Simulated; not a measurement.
## Collinear magnetic orders of Mn3GeC

Wanted: the moments of Mn3GeC and the energy of each order that was tried.

Calculated with an electronic-structure code; PBEsol; plane-wave spin-polarised DFT, collinear, PAW, self-consistent single point; PAW set soft_1.

Most raw output is cut from this account.

### Step 1. The structure

Symmetry: Pm-3m, No. 221, cubic system. The conventional cell has a = 3.793 Å, b = 3.793 Å, c = 3.793 Å, α = 90.00°, β = 90.00°, γ = 90.00°. Nearest to Mn lie 2 C at 1.90 Å and 4 Ge at 2.68 Å and 8 Mn at 2.68 Å. Nearest to Ge lie 12 Mn at 2.68 Å. Nearest to C lie 6 Mn at 1.90 Å. Farther neighbours are not listed.

### Step 2. Order 1, typed as ferro +++

The first start has every moment pointing the same way.

input.yaml

```yaml
crystal:
  lattice:
    - [3.793362, 0.0, 0.0]
    - [0.0, 3.793362, 0.0]
    - [0.0, 0.0, 3.793362]
  atoms:
    - { symbol: Mn, position: [0.5, 0.0, 0.5], spin: 3.5 }
    - { symbol: Mn, position: [0.0, 0.5, 0.5], spin: 3.5 }
    - { symbol: Mn, position: [0.5, 0.5, 0.0], spin: 3.5 }
    - { symbol: Ge, position: [0.0, 0.0, 0.0] }
    - { symbol: C, position: [0.5, 0.5, 0.5] }
magnetization:
  spin_polarized: true
kpoints:
  mp_grid: { grid: [10, 10, 10] }
hamiltonian:
  xc: pbesol
  pseudopotentials: { kind: paw, paw: { folder: soft_1 }, xc_functional: pbe }
scf:
  occupations: { method: fermi_dirac, width: 0.1 }
  lower_state_search: "off"
checkpoint:
  write: ground.run
  compress: false
  write_wavefunctions: false
  write_every: 100000
output:
  write_density: true
  write_potential: true
  elf: true
  volumetric_format: npy
```

Run with:

```
> dft run input.yaml --threads 4 --pin off --max-ram 8192MiB --backend cpu --events-out ev --progress --plain --runs-dir out
```

Run time: 7 s. Hardware: 4 threads of Arm Neoverse V1, shared host; peak memory 0.49 GiB; 27 s of CPU time.

Site moment by atom:

| atom | site moment (μB) |
| --- | --- |
| Mn1 | 0.902 |
| Mn2 | 0.902 |
| Mn3 | 0.902 |
| Ge4 | -0.089 |
| C5 | -0.090 |

The run ends ferromagnetic, with moments up to 0.902 μB.

Spin density in the ac plane at fractional y = 0.500, with atoms of Mn and C within 0.2 Å of it.

Values in e/Å³, 13 rows by 14 columns, each cell a mean:
```
 0.0  0.0  0.0  0.0  0.1  0.3  0.9  1.1  0.7  0.2  0.1  0.0  0.0  0.0
 0.0  0.0  0.0  0.0  0.0  0.1  0.2  0.3  0.2  0.1  0.0  0.0  0.0  0.0
 0.0  0.0  0.0  0.0  0.0  0.0  0.0  0.0  0.0  0.0  0.0  0.0  0.0  0.0
 0.1  0.1  0.0  0.0  0.0  0.0  0.0  0.0  0.0  0.0  0.0  0.0  0.0  0.1
 0.6  0.3  0.1  0.0  0.0  0.0  0.0 -0.1  0.0  0.0  0.0  0.0  0.1  0.4
 1.6  0.8  0.2  0.0  0.0  0.0 -0.1 -0.1 -0.1  0.0  0.0  0.1  0.3  1.0
 1.8  0.9  0.2  0.0  0.0  0.0 -0.1 -0.1 -0.1  0.0  0.0  0.1  0.3  1.1
 0.9  0.4  0.1  0.0  0.0  0.0 -0.1 -0.1  0.0  0.0  0.0  0.0  0.2  0.6
 0.2  0.1  0.0  0.0  0.0  0.0  0.0  0.0  0.0  0.0  0.0  0.0  0.0  0.1
 0.0  0.0  0.0  0.0  0.0  0.0  0.0  0.0  0.0  0.0  0.0  0.0  0.0  0.0
 0.0  0.0  0.0  0.0  0.0  0.0  0.1  0.1  0.1  0.0  0.0  0.0  0.0  0.0
 0.0  0.0  0.0  0.0  0.1  0.2  0.7  0.8  0.5  0.2  0.0  0.0  0.0  0.0
 0.0  0.0  0.0  0.0  0.1  0.5  1.5  1.9  1.2  0.3  0.1  0.0  0.0  0.0
```
Columns run along a (3.8 Å), rows up along c (3.8 Å). Atoms in or near the plane, at fractional coordinates: Mn at (0.00, 0.50), Mn at (0.50, 0.00), C at (0.50, 0.50).

Valence density in the ac plane at fractional y = 0.500, with atoms of Mn and C within 0.2 Å of it. It is the smooth field of the valence electrons, not physical close to the nuclei.

Values in e/Å³, 13 rows by 14 columns, each cell a mean:
```
 0  0  0  0  1  5 13 18 11  3  1  0  0  0
 0  0  0  0  1  2  5  6  4  1  0  0  0  0
 0  0  0  0  0  1  1  1  1  1  0  0  0  0
 1  1  1  0  0  1  1  1  1  1  0  0  1  1
 8  5  2  1  1  1  1  1  1  1  1  1  2  6
21 13  4  1  1  1  2  2  2  1  1  1  6 15
24 14  5  1  1  1  2  2  2  1  1  2  6 17
11  7  2  1  1  1  2  2  1  1  1  1  3  8
 3  2  1  0  1  1  1  1  1  1  0  0  1  2
 0  0  0  0  0  1  1  1  1  1  0  0  0  0
 0  0  0  0  0  1  3  3  2  1  0  0  0  0
 0  0  0  0  1  4 11 14  9  3  1  0  0  0
 0  0  0  0  1  7 19 25 15  4  1  0  0  0
```
Columns run along a (3.8 Å), rows up along c (3.8 Å). Atoms in or near the plane, at fractional coordinates: Mn at (0.00, 0.50), Mn at (0.50, 0.00), C at (0.50, 0.50).

ELF in the ac plane at fractional y = 0.500, with atoms of Mn and C within 0.2 Å of it. It is the smooth field of the valence electrons, not physical close to the nuclei.

Ten even steps from '_' (0.09) to '@' (0.77), each cell a mean:
```
::::::..::++%%@@##==....::::
..::::....::==++==::..::::::
....::--::::::::::::::::....
::::..::==********++==....::
**++::::**@@%%##%%%%++..--++
@@%%==::**%%--..++%%++::++%%
@@%%++::**%%::__==%%++::++%%
##**--::**@@##++%%@@++..--**
==--..::++##%%%%%%##==....--
......----::------::--::....
..::::::....--==--....::::..
::::::..::==##%%**--....::::
..::....::**@@@@%%++::....::
```
Columns run along a (3.8 Å), rows up along c (3.8 Å). Atoms in or near the plane, at fractional coordinates: Mn at (0.00, 0.50), Mn at (0.50, 0.00), C at (0.50, 0.50).

### Step 3. Order 2, typed as ferri ++−

Now an order with opposed moments, at the same cutoff and smearing.

input.yaml, the sections that differ from step 2:

```yaml
crystal:
  lattice:
    - [3.793362, 0.0, 0.0]
    - [0.0, 3.793362, 0.0]
    - [0.0, 0.0, 3.793362]
  atoms:
    - { symbol: Mn, position: [0.5, 0.0, 0.5], spin: 3.5 }
    - { symbol: Mn, position: [0.0, 0.5, 0.5], spin: 3.5 }
    - { symbol: Mn, position: [0.5, 0.5, 0.0], spin: -3.5 }
    - { symbol: Ge, position: [0.0, 0.0, 0.0] }
    - { symbol: C, position: [0.5, 0.5, 0.5] }
# magnetization, kpoints, hamiltonian, scf, checkpoint: as in step 2
# output: removed
```

It took 20 s on 4 threads; peak memory 0.68 GiB; 79 s of CPU time.

Site moment by atom:

| atom | site moment (μB) |
| --- | --- |
| Mn1 | 0.97 |
| Mn2 | 0.97 |
| Mn3 | -1.50 |
| Ge4 | -0.02 |
| C5 | -0.02 |

The run ends ferrimagnetic, with moments up to 1.50 μB, 22.1 meV an atom above the first run in free energy.

### Step 4. Order 3, typed as antiferro q=(1/2,1/2,1/2) +−+−+−

Wavevectors q are in fractions of the reciprocal vectors of the first cell as typed.

This order needs a doubled cell of 10 atoms.

input.yaml, the sections that differ from step 3:

```yaml
crystal:
  lattice:
    - [7.586724, 0.0, 0.0]
    - [3.793362, 3.793362, 0.0]
    - [3.793362, 0.0, 3.793362]
  atoms:
    - { symbol: Mn, position: [0.0, 0.0, 0.5], spin: 3.5 }
    - { symbol: Mn, position: [0.5, 0.0, 0.5], spin: -3.5 }
    - { symbol: Mn, position: [0.5, 0.5, 0.5], spin: 3.5 }
    - { symbol: Mn, position: [0.0, 0.5, 0.5], spin: -3.5 }
    - { symbol: Mn, position: [0.0, 0.5, 0.0], spin: 3.5 }
    - { symbol: Mn, position: [0.5, 0.5, 0.0], spin: -3.5 }
    - { symbol: Ge, position: [0.0, 0.0, 0.0] }
    - { symbol: Ge, position: [0.5, 0.0, 0.0] }
    - { symbol: C, position: [0.75, 0.5, 0.5] }
    - { symbol: C, position: [0.25, 0.5, 0.5] }
kpoints:
  mp_grid: { grid: [5, 10, 10] }
# magnetization, hamiltonian, scf, checkpoint: as in step 3
```

It took 14 s on 4 threads; peak memory 1 GiB.

Site moment by atom:

| atom | site moment (μB) |
| --- | --- |
| Mn1 | 1.11 |
| Mn2 | -1.11 |
| Mn3 | 1.11 |
| Mn4 | -1.11 |
| Mn5 | 1.11 |
| Mn6 | -1.11 |
| Ge7 | 0.00 |
| Ge8 | 0.00 |
| C9 | 0.00 |
| C10 | 0.00 |

The run ends antiferromagnetic, with moments up to 1.11 μB, 2.61 meV an atom above the first run in free energy.

### Step 5. Order 4, typed as antiferro q=(0,0,1/2) +−+−+−

A self-consistent run from these starting moments shows which magnetic state they lead to.

This order needs a doubled cell of 10 atoms.

This run holds the same structure in another cell (a 7.587 → 3.793 Å, b 5.365 → 3.793 Å, c 5.365 → 7.587 Å, α 60.0 → 90.0°, β 45.0 → 90.0°, γ 45.0 → 90.0°).

input.yaml, the sections that differ from step 4:

```yaml
crystal:
  lattice:
    - [3.793362, 0.0, 0.0]
    - [0.0, 3.793362, 0.0]
    - [0.0, 0.0, 7.586724]
  atoms:
    - { symbol: Mn, position: [0.5, 0.0, 0.25], spin: 3.5 }
    - { symbol: Mn, position: [0.5, 0.0, 0.75], spin: -3.5 }
    - { symbol: Mn, position: [0.0, 0.5, 0.25], spin: 3.5 }
    - { symbol: Mn, position: [0.0, 0.5, 0.75], spin: -3.5 }
    - { symbol: Mn, position: [0.5, 0.5, 0.0], spin: 3.5 }
    - { symbol: Mn, position: [0.5, 0.5, 0.5], spin: -3.5 }
    - { symbol: Ge, position: [0.0, 0.0, 0.0] }
    - { symbol: Ge, position: [0.0, 0.0, 0.5] }
    - { symbol: C, position: [0.5, 0.5, 0.25] }
    - { symbol: C, position: [0.5, 0.5, 0.75] }
kpoints:
  mp_grid: { grid: [10, 10, 5] }
# magnetization, hamiltonian, scf, checkpoint: as in step 4
```

It took 38 s on 4 threads; peak memory 0.97 GiB.

The run ends antiferromagnetic, with moments up to 1.12 μB, 16.2 meV an atom above the first run in free energy.

### Step 6. Run 5 (antiferro q=(0,0,1/2) +−−++−)

The density is converged from the given moments; the state reached depends on that start.

This order needs a doubled cell of 10 atoms.

Changes to input.yaml since step 5:

```diff
@@ -8,4 +8,4 @@
     - { symbol: Mn, position: [0.5, 0.0, 0.75], spin: -3.5 }
-    - { symbol: Mn, position: [0.0, 0.5, 0.25], spin: 3.5 }
-    - { symbol: Mn, position: [0.0, 0.5, 0.75], spin: -3.5 }
+    - { symbol: Mn, position: [0.0, 0.5, 0.25], spin: -3.5 }
+    - { symbol: Mn, position: [0.0, 0.5, 0.75], spin: 3.5 }
     - { symbol: Mn, position: [0.5, 0.5, 0.0], spin: 3.5 }
```

It took 35 s on 4 threads; peak memory 0.97 GiB.

The run ends antiferromagnetic, with moments up to 1.31 μB, 26.0 meV an atom above the first run in free energy.

### Step 7. Energies of the orders

Lowest of the starts tried; no proof of the ground state. Ranking, by row:

| typed order | final state | order kept | energy over the lowest (meV an atom) | energy (meV a magnetic atom) | largest moment (μB) | net moment (μB a cell) | atoms |
| --- | --- | --- | --- | --- | --- | --- | --- |
| ferro +++ | ferromagnetic | yes | 0 | 0 | 0.902 | 2.936 | 5 |
| antiferro q=(1/2,1/2,1/2) +-+-+- | antiferromagnetic | yes | 2.614 | 4.357 | 1.114 | 0 | 10 |
| antiferro q=(0,0,1/2) +-+-+- | antiferromagnetic | yes | 16.22 | 27.03 | 1.116 | 0 | 10 |
| ferri ++- | ferrimagnetic | yes | 22.14 | 36.91 | 1.501 | 0.451 | 5 |
| antiferro q=(0,0,1/2) +--++- | antiferromagnetic | yes | 26.02 | 43.36 | 1.307 | 0 | 10 |

### Step 8. Against a Heisenberg model

Couplings from a run on the lowest state (constrained moments), the nearest shells, then any above a tenth of the largest J:

| pair | distance (Å) | mean J (meV) | range within the shell (meV) |
| --- | --- | --- | --- |
| Mn–Mn | 2.68 | -0.984 | 0 |
| Mn–Mn | 3.79 | -0.610 | 5.8 |
| Mn–Mn | 4.65 | 0.183 | 0 |
| Mn–Mn | 5.36 | 1.06 | 0.40 |
| Mn–Mn | 6.00 | -0.0552 | 0 |
| Mn–Mn | 6.57 | -0.180 | 0 |
| Mn–Mn | 7.10 | 0.0566 | 0 |
| Mn–Mn | 7.59 | 0.102 | 0.35 |

With E = −Σ J e·e over ordered pairs, summed pair by pair out to 8.05 Å, the orders cost (meV a magnetic atom):

| typed order | self-consistent | from the couplings |
| --- | --- | --- |
| ferro +++ | 0.0 | 0.0 |
| antiferro q=(1/2,1/2,1/2) +-+-+- | 4.4 | -10.8 |
| antiferro q=(0,0,1/2) +-+-+- | 27.0 | 14.4 |
| ferri ++- | 36.9 | -0.8 |
| antiferro q=(0,0,1/2) +--++- | 43.4 | 7.6 |

### Step 9. What came out

* lowest state found: ferromagnetic (typed ferro +++)
* largest site moment in that state: 0.902 μB
* net moment a cell in that state: 2.94 μB
* next state: antiferromagnetic, 4.36 meV a magnetic atom higher

What this shows: Of the runs that finished, the ferromagnetic state from the start «ferro +++» lies lowest, with moments up to 0.902 μB, 4.4 meV a magnetic atom below the next, an antiferromagnetic state. A coupling run on the lowest state with moments reads a negative rotation (-29 meV a cell at q = (0.30, -0.50, -0.50) of its cell, a point of a coarse mesh), so another order, collinear or not, may lie lower; for orders in the ranking the self-consistent energies outweigh this reading. The couplings rank the orders otherwise than the self-consistent runs; why was not tested. These are free energies at a smearing of 0.1 eV; extrapolated to zero width the step to the next state is 6.80 meV a magnetic atom.

To bear in mind: Only free energies at a smearing of 0.1 eV are compared; with states at the Fermi level the differences shift at zero width. Only 5 distinct collinear end states were compared; further patterns, canted and longer-period orders are not in the ranking. The cell is a computed entry of a database, at its computed volume; whether it is the phase that this substance takes at low temperature was not checked, so the results belong to this structure alone. The program's own search for lower states was off in the run that this rests on.

[Logs and program files are shortened in this print: banners, set-up blocks, solver, clock and traceback lines can be left out without a mark of their own.]

[Logs are printed without paths, hosts, clocks, repeated set-up lines and the standing remarks that a program may print on its own settings, such as how far it seeks lower states.]

[Hosts, paths, dates, database ids (printed as entryN), source tags and the programs' standing remarks are cut or masked in the printed files.]

[Where a cell is said to come from a database of computed structures, the database is the Materials Project.]
